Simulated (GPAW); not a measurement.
**How the form of the self-energy moves the gap of SiC (F-43m)**

Wanted: the gap of SiC (F-43m) under several approximations, with cost.

Program: GPAW 26.7.0. Level of theory: PBE and many-body steps on it, plane waves. Results are calculated unless marked as measured.

**Experimental background.**

- Gap 2.4 eV: Tauc optical (indirect) gap of annealed polycrystalline 3C-SiC; UV-VIS spectroscopic ellipsometry, Tauc analysis; film (CVD ultrathin polycrystalline film, annealed, about 5 nm grains) (“On-Demand CMOS-Compatible Fabrication of Ultrathin Self-Aligned SiC Nanowire Arrays”, 2018, pmc:6267454).

- Gap 2.39 eV: band gap at cryogenic temperature; bulk crystal (literature value) (quoted in “Silicon carbide diodes for neutron detection”, 2020, arxiv:2009.14696).

This is a report of a sequence of runs, with most program output left out.

## 1. The starting structure

Symmetry: F-43m, No. 216, cubic system. Conventional cell: a = 4.358 Å, b = 4.358 Å, c = 4.358 Å, α = 90.00°, β = 90.00°, γ = 90.00°. Nearest to Si lie 4 C at 1.89 Å. C has 4 Si at 1.89 Å nearest. Farther neighbours are not listed.

As a file:

```cif
data_structure
_symmetry_space_group_name_H-M 'F-43m'
_symmetry_Int_Tables_number 216
_cell_length_a 4.3580
_cell_length_b 4.3580
_cell_length_c 4.3580
_cell_angle_alpha 90.000
_cell_angle_beta 90.000
_cell_angle_gamma 90.000
_cell_volume 82.77
loop_
_atom_site_label
_atom_site_type_symbol
_atom_site_symmetry_multiplicity
_atom_site_Wyckoff_symbol
_atom_site_fract_x
_atom_site_fract_y
_atom_site_fract_z
_atom_site_occupancy
Si1 Si 4 a 0.00000 0.00000 0.00000 1
C1 C 4 d 0.25000 0.25000 0.75000 1
```

The cell and positions come from the Crystallography Open Database and are kept as given unless a step says otherwise.

## 2. Empty states on the mesh, 6×6×6 mesh, 118 bands

This step: GPAW 26.7.0; DFT, PBE, plane waves, PAW.

The sums over transitions need many empty states on a uniform mesh; this step solves for them.

Contents of run.py:

```python
import json
import numpy as np
from gpaw.mpi import world
from gpaw import GPAW

calc = GPAW('gs.gpw').fixed_density(kpts={'size': (6, 6, 6), 'gamma': True},
    parallel={'domain': 1, 'band': 1},
    txt='nscf.txt')
calc.diagonalize_full_hamiltonian(nbands=118)
calc.write('full.gpw', mode='all')
res = {}
kpts = calc.get_ibz_k_points()
res['kpts'] = kpts
res['eigenvalues'] = [calc.get_eigenvalues(kpt=k) for k in range(len(kpts))]
res['n_electrons'] = calc.get_number_of_electrons()

if world.rank == 0:
    with open('result.json', 'w') as f:
        json.dump(res, f, default=lambda x: x.tolist())
```

Command:

```bash
mpirun -n 8 gpaw python run.py
```

Wall time 10 s (8 MPI ranks of Intel Xeon at 2.50GHz (Skylake/Cascade Lake), shared host); peak memory 1.4 GiB; 77 s of CPU time.

This step gave:

```
gap                                                           : 1.350 eV
k of the valence top                                          : 0, 0, 0
k of the conduction bottom                                    : 0.5, 0.5, 0
least direct gap                                              : 4.543 eV
k points computed                                             : 16
lowest point of the top converged band, above the valence top : 162.5065 eV
```

On this mesh the gap is 1.350 eV.

## 3. G0W0, Godby-Needs plasmon pole

Now the one-shot GW correction: screening in the RPA, then the self-energy of the levels asked for.

This step: G0W0 with a vertex from the rALDA kernel on PBE, plane waves, PAW.

Contents of run.py:

```python
import json
import numpy as np
from gpaw.mpi import world
from gpaw.response.g0w0 import G0W0

gw = G0W0('full.gpw',
    filename='gw',
    kpts=[0, 12],
    bands=(2, 6),
    ecut=175,
    nbands=108,
    integrate_gamma='WS',
    ppa=True,
    xc='rALDA',
    fxc_mode=None,
    fxc_modes=['GWP', 'GWS', 'GWG'],
    do_GW_too=True)
gw.calculate()
res = {mode: {k: v for k, v in r.items() if k != 'sigma_eskwn'}
       for mode, r in gw.all_results.items()}

if world.rank == 0:
    with open('result.json', 'w') as f:
        json.dump(res, f, default=lambda x: x.tolist())
```

Command:

```bash
mpirun -n 8 gpaw python run.py
```

Elapsed: 3.7 min, on 8 MPI ranks; peak memory 3.2 GiB.

Numbers from this step:

- gap with the vertex in the polarisability: 2.052 eV
- gap with the vertex in the self-energy: 2.371 eV
- gap with the vertex in both: 2.270 eV
- G0W0 gap on the points computed: 2.166 eV
- least direct G0W0 gap on the computed points: 5.620 eV
- Z at the valence top: 0.7966
- Z at the conduction bottom: 0.8240
- starting gap on the mesh: 1.350 eV
- k of the valence top: 0, 0, 0
- k of the conduction bottom: 0.5, 0.5, 0

The gap on the mesh goes from 1.35 eV to 2.17 eV, a correction of +0.82 eV.

## 4. G0W0 with rALDA vertex

Changes to run.py since step 3:

```diff
@@ -9,4 +9,4 @@
     bands=(2, 6),
-    ecut=175,
-    nbands=108,
+    ecut=105,
+    nbands=50,
     integrate_gamma='WS',
@@ -14,5 +14,3 @@
     xc='rALDA',
-    fxc_mode=None,
-    fxc_modes=['GWP', 'GWS', 'GWG'],
-    do_GW_too=True)
+    fxc_mode='GWG')
 gw.calculate()
```

Command:

```bash
mpirun -n 8 gpaw python run.py
```

Wall time 59 s (8 MPI ranks); peak memory 2.5 GiB; 7.8 min of CPU time.

Numbers from this step:

| Property | Result |
| --- | --- |
| quasiparticle gap on the points computed | 2.177 eV |
| least direct quasiparticle gap on the computed points | 5.650 eV |
| Z at the valence top | 0.8040 |
| Z at the conduction bottom | 0.8342 |
| starting gap on the mesh | 1.350 eV |
| k of the valence top | 0, 0, 0 |
| k of the conduction bottom | 0.5, 0.5, 0 |

Against G0W0 in GPAW (6×6×6 mesh, 108 bands, screening to 175 eV, Godby-Needs plasmon pole), the gap moves by +0.012 eV.

## 5. The runs together

Times are wall times on 8 MPI ranks of Intel Xeon at 2.50GHz (Skylake/Cascade Lake), shared host, good to a factor of about two.

| run | mesh | bands | screening cutoff (eV) | DFT gap (eV) | gap on the mesh (eV) | direct (eV) | time |
| --- | --- | --- | --- | --- | --- | --- | --- |
| G0W0, Godby-Needs plasmon pole | 6×6×6 | 108 | 175 | 1.350 | 2.166 | 5.620 | 3.7 min |
| G0W0 with rALDA vertex | 6×6×6 | 50 | 105 | 1.350 | 2.177 | 5.650 | 59 s |

## 6. Outcome

```
G0W0, Godby-Needs plasmon pole : 2.166 eV
G0W0 with rALDA vertex         : 2.177 eV
known limits                   : not at the basis limit
```

**Reading.** G0W0 with rALDA vertex: +0.012 eV against G0W0, Godby-Needs plasmon pole, at other bands or cutoff, so not like for like. With the rALDA kernel as a vertex the gap is 2.05 eV (in the polarisability), 2.37 eV (in the self-energy) and 2.27 eV (in both), against 2.17 eV without. Against experiment, by G0W0, Godby-Needs plasmon pole: the gap of 2.17 eV lies −0.23 eV from the measured 2.4 eV (indirect, 2018); the gap of 2.17 eV lies −0.22 eV from the measured 2.39 eV (kind not stated, quoted 2020). These are gaps on the mesh, at modest bands and cutoff. The calculation has static nuclei and no excitons; a measured gap holds zero-point and thermal motion, which mostly lowers it. Bands and cutoff are finite, so the gap is not at the basis limit. The miss can reach some tenths of an eV and take either sign; the mesh is an error of its own. These stock PAW sets were not made for GW. In the G0W0 runs levels were corrected at 2 k points alone, so a gap called «on the mesh» is the least over those, and an edge elsewhere would be missed.

[Paths, hosts, dates, memory and timing lines, banners, echoed tables and standing remarks are left out of the program output.]

[Logs are printed without paths, hosts, clocks, repeated set-up lines and the standing remarks that a program may print on its own settings, such as how far it seeks lower states.]

[Runs of the session that timed out or met a known fault of the program may be left out.]

[Hosts, paths, dates, database ids (printed as entryN), source tags and the programs' standing remarks are cut or masked in the printed files.]
